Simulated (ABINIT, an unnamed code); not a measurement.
# AlPO4 (I-4): bands and cutoff in G0W0 with ABINIT

What does each rung of G0W0 on AlPO4 (I-4) cost, and what does it buy?

Program: ABINIT 10.8.3. Level of theory: LDA and many-body steps on it, plane waves. Results are calculated unless marked as measured.

### Step 1. Set-up

The structure is tetragonal, space group I-4 (No. 82). Conventional cell: a = 5.021 Å, b = 5.021 Å, c = 7.378 Å, α = 90.00°, β = 90.00°, γ = 90.00°. Nearest to Al lie 4 O at 1.73 Å. Nearest to P lie 4 O at 1.52 Å. Nearest to O lie 1 P at 1.52 Å and 1 Al at 1.73 Å. Farther neighbours and most contacts between anions are not listed.

The cell and positions are those that the Materials Project relaxed with its own functionals (PBE, PBE+U or r2SCAN), kept fixed.

### Step 2. Empty states on the mesh, 4×4×4 mesh, 321 bands

This step: ABINIT 10.8.3; DFT, LDA, plane waves, norm-conserving pseudopotentials.

The sums over transitions need many empty states on a uniform mesh; this step solves for them.

Input file run.abi:

```
acell 3*1.0 Angstrom
rprim 
  -2.510356154100 2.510356154100 3.689080783300
  2.510356154100 -2.510356154100 3.689080783300
  2.510356154100 2.510356154100 -3.689080783300
ntypat 3
znucl 13 15 8
natom 6
typat 1 2 3 3 3 3
xred 
  0.000000000000 0.000000000000 0.000000000000
  0.750000000000 0.250000000000 0.500000000000
  0.961978630000 0.598111740000 0.824924340000
  0.862945710000 0.038021370000 0.636133110000
  0.773187400000 0.137054290000 0.175075660000
  0.401888260000 0.226812600000 0.363866890000
pp_dirpath "pseudos"
pseudos "Al.upf, P.upf, O.upf"
ecut 36
ngkpt 4 4 4
nshiftk 1
shiftk 0 0 0
kptopt 1
chksymbreak 0
iscf -2
irdden 1
istwfk *1
nband 321
nbdbuf 28
tolwfr 1e-09
nstep 60
prtvol 0
indata_prefix "in"
outdata_prefix "out"
tmpdata_prefix "tmp"
```

Started as:

```sh
$ OMP_NUM_THREADS=1 mpirun -n 8 abinit run.abi > log
```

Numbers of over 12 decimals in the logs are rounded to 6 here.

Output:

```text
.Version 10.8.3 of ABINIT. v10.8.2 released Aug 2026.

 Symmetries : space group I-4 (# 82); Bravais tI (body-center tetrag.)
[... echo of the input left out ...]
== DATASET  1 ==================================================================
-   mpi_nproc: 8, omp_nthreads: 1 (-1 if OMP is not activated)

--- !DatasetInfo
iteration_state: {dtset: 1, }
dimensions: {natom: 6, nkpt: 14, mband: 321, nsppol: 1, nspinor: 1, nspden: 1, mpw: 6498, }
cutoff_energies: {ecut:  36.0, pawecutdg:  -1.0, }
[...]
4.28062    4.28062    4.28872    4.32712    4.34229    4.34926    4.34927    4.38575
   4.38576    4.39375    4.40399    4.40403    4.42856    4.44027    4.45769    4.45866
   4.45945
 prteigrs : prtvol=0 or 1, do not print more k-points.

== END DATASET(S) ==============================================================
================================================================================

 -outvars: echo values of variables after computation  --------
            nband         321
             nkpt          14
          spgroup          82
 [... the other variables as echoed above ...]

 Calculation completed.
```

Wall time 2.6 min (8 MPI ranks of AMD EPYC 9R45, shared host); peak memory 1.3 GiB; 21 min of CPU time.

This step gave:

* gap: 5.674 eV
* k of the valence top: 0, 0, 0
* k of the conduction bottom: 0, 0, 0
* least direct gap: 5.674 eV
* k points computed: 14
* lowest point of the top converged band, above the valence top: 114.6563 eV

On this mesh the gap is 5.674 eV.

The density comes from a self-consistent run that is not shown.

### Step 3. Screening, 4×4×4 mesh, 50 bands, screening to 76.2 eV

The RPA dielectric matrix is built and inverted for each q.

This step: RPA screening on LDA, plane waves, norm-conserving pseudopotentials.

run.abi: that of step 2 with these lines changed.

```diff
@@ -24,10 +24,11 @@
 chksymbreak 0
-iscf -2
-irdden 1
 istwfk *1
-nband 321
-nbdbuf 28
-tolwfr 1e-09
-nstep 60
-prtvol 0
+occopt 1
+irdwfk 1
+optdriver 3
+nband 50
+ecuteps 2.8
+inclvkb 2
+awtr 1
+symchi 1
 indata_prefix "in"
```

Output:

```text
.Version 10.8.3 of ABINIT. v10.8.2 released Aug 2026.

 Symmetries : space group I-4 (# 82); Bravais tI (body-center tetrag.)
[... echo of the input left out ...]
== DATASET  1 ==================================================================
-   mpi_nproc: 8, omp_nthreads: 1 (-1 if OMP is not activated)

--- !DatasetInfo
iteration_state: {dtset: 1, }
dimensions: {natom: 6, nkpt: 14, mband: 50, nsppol: 1, nspinor: 1, nspden: 1, mpw: 6498, }
cutoff_energies: {ecut:  36.0, pawecutdg:  -1.0, }
electrons: {nelect:   3.20000000E+01, charge:   0.00000000E+00, occopt:   1.00000000E+00, tsmear:   1.00000000E-02, }

 SCREENING: Calculation of the susceptibility and dielectric matrices

 Based on a program developped by R.W. Godby, V. Olevano, G. Onida, and L. Reining.
 Incorporated in ABINIT by V. Olevano, G.-M. Rignanese, and M. Torrent.
.Using double precision arithmetic ; gwpc =  8

[... cell and pseudopotentials left out ...]
--------------------------------------------------------------------------------

 ==== K-mesh for the wavefunctions ====
 Number of points in the irreducible wedge :    14
[... list of points left out ...]
 Together with  4 symmetry operations and time-reversal symmetry
 yields    64 points in the full Brillouin Zone.

 ==== Q-mesh for the screening function ====
 Number of points in the irreducible wedge :    14
[... list of points left out ...]
 Together with  4 symmetry operations and time-reversal symmetry
 yields    64 points in the full Brillouin Zone.

 setmesh: FFT mesh size selected  =    45x   45x   45
          total number of points  =        91125

 vcoul_init : cutoff-mode = AUXILIARY_FUNCTION
 q-points for optical limit:   1
     1)      0.000010    0.000020    0.000030

- screening: taking advantage of time-reversal symmetry
- Maximum band index for partially occupied states nbvw = 16
- Remaining bands to be divided among processors   nbcw = 34
- Number of bands treated by each node ~4

 Number of electrons calculated from density =   32.0000; Expected =   32.0000
 average of density, n =  0.050992
 r_s =    1.6729
 omega_plasma =   21.7825 [eV]

 calculating chi0 at frequencies [eV] :
  1    0.000000E+00    0.000000E+00
  2    0.000000E+00    2.178251E+01

--------------------------------------------------------------------------------
  q-point number  1        q = ( 0.000000, 0.000000, 0.000000) [r.l.u.]
--------------------------------------------------------------------------------
[... chi0 elements left out ...]
 For q-point:  0.000010 0.000020 0.000030
  dielectric constant =   2.0702
  dielectric constant without local fields =   2.2379

  Average fulfillment of the sum rule on Im[epsilon] for q-point    1 :     30.95  [%]
[... wings left out ...]
  q-point number  2        q = ( 0.250000, 0.000000, 0.000000) [r.l.u.]
--------------------------------------------------------------------------------
[... chi0 elements left out ...]
  Average fulfillment of the sum rule on Im[epsilon] for q-point    2 :     46.90  [%]

 [... 12 further q-points ...]
```

It took 30 s on 8 MPI ranks; peak memory 4.3 GiB; 4 min of CPU time.

This step gave:

- ε∞ with local fields, on this mesh, along the program's q direction: 2.070
- the same without local fields: 2.238
- plasma frequency: 21.78 eV
- plane waves in the screening matrix: 145

Local fields lower ε∞ by 7 %.

### Step 4. 50 bands, 76.2 eV

The self-energy is evaluated for the states that the input lists, and the levels follow from it, in one-shot runs by the linearised quasiparticle equation.

This step: G0W0 on LDA, plane waves, norm-conserving pseudopotentials.

run.abi: that of step 3 with these lines changed.

```diff
@@ -27,8 +27,15 @@
 irdwfk 1
-optdriver 3
+optdriver 4
 nband 50
+gwcalctyp 0
+ecutsigx 36
+symsigma 1
+nkptgw 1
+kptgw 
+  0.0000000000 0.0000000000 0.0000000000
+bdgw 
+  15 18
 ecuteps 2.8
-inclvkb 2
-awtr 1
-symchi 1
+irdscr 1
+ppmodel 1
 indata_prefix "in"
```

Output:

```text
.Version 10.8.3 of ABINIT. v10.8.2 released Aug 2026.

 Symmetries : space group I-4 (# 82); Bravais tI (body-center tetrag.)
[... echo of the input left out ...]
== DATASET  1 ==================================================================
-   mpi_nproc: 8, omp_nthreads: 1 (-1 if OMP is not activated)

--- !DatasetInfo
iteration_state: {dtset: 1, }
dimensions: {natom: 6, nkpt: 14, mband: 50, nsppol: 1, nspinor: 1, nspden: 1, mpw: 6498, }
cutoff_energies: {ecut:  36.0, pawecutdg:  -1.0, }
electrons: {nelect:   3.20000000E+01, charge:   0.00000000E+00, occopt:   1.00000000E+00, tsmear:   1.00000000E-02, }

 SIGMA: Calculation of the GW corrections

 Based on a program developped by R.W. Godby, V. Olevano, G. Onida, and L. Reining.
 Incorporated in ABINIT by V. Olevano, G.-M. Rignanese, and M. Torrent.
.Using double precision arithmetic ; gwpc =  8

[... cell and pseudopotentials left out ...]
--------------------------------------------------------------------------------

 ==== K-mesh for the wavefunctions ====
 Number of points in the irreducible wedge :    14
[... list of points left out ...]
 Together with  4 symmetry operations and time-reversal symmetry
 yields    64 points in the full Brillouin Zone.

 ==== Q-mesh for screening function ====
 Number of points in the irreducible wedge :    14
[... list of points left out ...]
 Together with  4 symmetry operations and time-reversal symmetry
 yields    64 points in the full Brillouin Zone.

 vcoul_init : cutoff-mode = AUXILIARY_FUNCTION
 q-points for optical limit:   1
     1)      0.000010    0.000020    0.000030
 setmesh: FFT mesh size selected  =    72x   72x   72
          total number of points  =       373248

 Number of electrons calculated from density =   32.0000; Expected =   32.0000
 average of density, n =  0.050992
 r_s =    1.6729
 omega_plasma =   21.7825 [eV]

 === KS Band Gaps ===
  >>>> For spin  1
   Minimum direct gap =   5.6741 [eV], located at k-point      :   0.0000  0.0000  0.0000
   Fundamental gap    =   5.6741 [eV], Top of valence bands at :   0.0000  0.0000  0.0000
                                       Bottom of conduction at :   0.0000  0.0000  0.0000
 SIGMA fundamental parameters:
 PLASMON POLE MODEL  1
 number of plane-waves for SigmaX                 6447
 number of plane-waves for SigmaC and W            145
 number of plane-waves for wavefunctions          6447
 number of bands                                    50
 number of independent spin polarizations            1
 number of spinorial components                      1
 number of k-points in IBZ                          14
 number of q-points in IBZ                          14
 number of symmetry operations                       4
 number of k-points in BZ                           64
 number of q-points in BZ                           64
 number of frequencies for dSigma/dE                 9
 frequency step for dSigma/dE [eV]                0.25
 number of omega for Sigma on real axis              0
 max omega for Sigma on real axis  [eV]           0.00
 zcut for avoiding poles [eV]                     0.10

 EPSILON^-1 parameters (SCR file):
 dimension of the eps^-1 matrix on file            145
 dimension of the eps^-1 matrix used               145
 number of plane-waves for wavefunctions          6447
 number of bands                                    50
 number of q-points in IBZ                          14
 number of frequencies                               2
 number of real frequencies                          1
 number of imag frequencies                          1

 matrix elements of self-energy operator (all in [eV])

 Perturbative Calculation

--- !SelfEnergy_ee
iteration_state: {dtset: 1, }
kpoint     : [   0.000,    0.000,    0.000, ]
spin       : 1
KS_gap     :    5.674
QP_gap     :    8.884
Delta_QP_KS:    3.210
data: !SigmaeeData |
     Band     E0 <VxcDFT>   SigX SigC(E0)      Z dSigC/dE  Sig(E)    E-E0       E
       15  -1.274 -19.565 -25.568   4.208   0.821  -0.219 -21.037  -1.472  -2.746
       16  -1.274 -19.565 -25.568   4.208   0.821  -0.219 -21.037  -1.472  -2.746
       17   4.400  -9.390  -5.053  -2.376   0.886  -0.129  -7.653   1.738   6.138
       18   7.372 -10.449  -4.984  -2.616   0.875  -0.143  -7.958   2.491   9.863

== END DATASET(S) ==============================================================
================================================================================

 -outvars: echo values of variables after computation  --------
           etotal      0.0000000000E+00
            nband          50
             nkpt          14
          spgroup          82
 [... the other variables as echoed above ...]

 Calculation completed.
```

Elapsed: 3.7 s, on 8 MPI ranks; peak memory 3.2 GiB.

Numbers from this step:

```
G0W0 gap on the points computed              : 8.884 eV
starting gap on the mesh                     : 5.674 eV
k of the valence top                         : 0, 0, 0
k of the conduction bottom                   : 0, 0, 0
Z at the valence top                         : 0.821
Z at the conduction bottom                   : 0.886
least direct G0W0 gap on the computed points : 8.884 eV
```

The gap on the mesh goes from 5.67 eV to 8.88 eV, a correction of +3.21 eV.

### Step 5. Screening, 4×4×4 mesh, 129 bands, screening to 141.5 eV

This step: RPA screening on LDA, plane waves, norm-conserving pseudopotentials.

run.abi: that of step 4 with these lines changed.

```diff
@@ -27,15 +27,8 @@
 irdwfk 1
-optdriver 4
-nband 50
-gwcalctyp 0
-ecutsigx 36
-symsigma 1
-nkptgw 1
-kptgw 
-  0.0000000000 0.0000000000 0.0000000000
-bdgw 
-  15 18
-ecuteps 2.8
-irdscr 1
-ppmodel 1
+optdriver 3
+nband 129
+ecuteps 5.2
+inclvkb 2
+awtr 1
+symchi 1
 indata_prefix "in"
```

Output:

```text
.Version 10.8.3 of ABINIT. v10.8.2 released Aug 2026.

 Symmetries : space group I-4 (# 82); Bravais tI (body-center tetrag.)
[... echo of the input left out ...]
== DATASET  1 ==================================================================
-   mpi_nproc: 8, omp_nthreads: 1 (-1 if OMP is not activated)

--- !DatasetInfo
iteration_state: {dtset: 1, }
dimensions: {natom: 6, nkpt: 14, mband: 129, nsppol: 1, nspinor: 1, nspden: 1, mpw: 6498, }
cutoff_energies: {ecut:  36.0, pawecutdg:  -1.0, }
electrons: {nelect:   3.20000000E+01, charge:   0.00000000E+00, occopt:   1.00000000E+00, tsmear:   1.00000000E-02, }

 SCREENING: Calculation of the susceptibility and dielectric matrices

 Based on a program developped by R.W. Godby, V. Olevano, G. Onida, and L. Reining.
 Incorporated in ABINIT by V. Olevano, G.-M. Rignanese, and M. Torrent.
.Using double precision arithmetic ; gwpc =  8

[... cell and pseudopotentials left out ...]
--------------------------------------------------------------------------------

 ==== K-mesh for the wavefunctions ====
 Number of points in the irreducible wedge :    14
[... list of points left out ...]
 Together with  4 symmetry operations and time-reversal symmetry
 yields    64 points in the full Brillouin Zone.

 ==== Q-mesh for the screening function ====
 Number of points in the irreducible wedge :    14
[... list of points left out ...]
 Together with  4 symmetry operations and time-reversal symmetry
 yields    64 points in the full Brillouin Zone.

 setmesh: FFT mesh size selected  =    45x   45x   45
          total number of points  =        91125

 vcoul_init : cutoff-mode = AUXILIARY_FUNCTION
 q-points for optical limit:   1
     1)      0.000010    0.000020    0.000030

- screening: taking advantage of time-reversal symmetry
- Maximum band index for partially occupied states nbvw = 16
- Remaining bands to be divided among processors   nbcw = 113
- Number of bands treated by each node ~14

 Number of electrons calculated from density =   32.0000; Expected =   32.0000
 average of density, n =  0.050992
 r_s =    1.6729
 omega_plasma =   21.7825 [eV]

 calculating chi0 at frequencies [eV] :
  1    0.000000E+00    0.000000E+00
  2    0.000000E+00    2.178251E+01

--------------------------------------------------------------------------------
  q-point number  1        q = ( 0.000000, 0.000000, 0.000000) [r.l.u.]
--------------------------------------------------------------------------------
[... chi0 elements left out ...]
 For q-point:  0.000010 0.000020 0.000030
  dielectric constant =   2.0704
  dielectric constant without local fields =   2.2934

  Average fulfillment of the sum rule on Im[epsilon] for q-point    1 :     60.18  [%]
[... wings left out ...]
  q-point number  2        q = ( 0.250000, 0.000000, 0.000000) [r.l.u.]
--------------------------------------------------------------------------------
[... chi0 elements left out ...]
  Average fulfillment of the sum rule on Im[epsilon] for q-point    2 :     71.02  [%]

 [... 12 further q-points ...]
```

The job ended after 94 s (8 MPI ranks; peak memory 6 GiB; 13 min of CPU time).

This step gave:

* ε∞ with local fields, on this mesh, along the program's q direction: 2.070
* the same without local fields: 2.293
* plasma frequency: 21.78 eV
* plane waves in the screening matrix: 347

(Part 1 of 2 ends here.)

[Paths, hosts, dates, memory and timing lines, banners, echoed tables and standing remarks are left out of the program output.]

[Logs are printed without paths, hosts, clocks, repeated set-up lines and the standing remarks that a program may print on its own settings, such as how far it seeks lower states.]

[Runs of the session that timed out or met a known fault of the program may be left out.]

[Hosts, paths, dates, database ids (printed as entryN), source tags and the programs' standing remarks are cut or masked in the printed files.]

[G0W0 gaps are taken among the corrected bands and points alone; a level outside them can change the order at an edge.]

[Where the unnamed code stands beside ABINIT at settings called matched, ABINIT's density can come from a denser mesh and the files from another edition; pairs whose starting gaps differed by over 0.03 eV were left out, so agreement reads better than it is.]
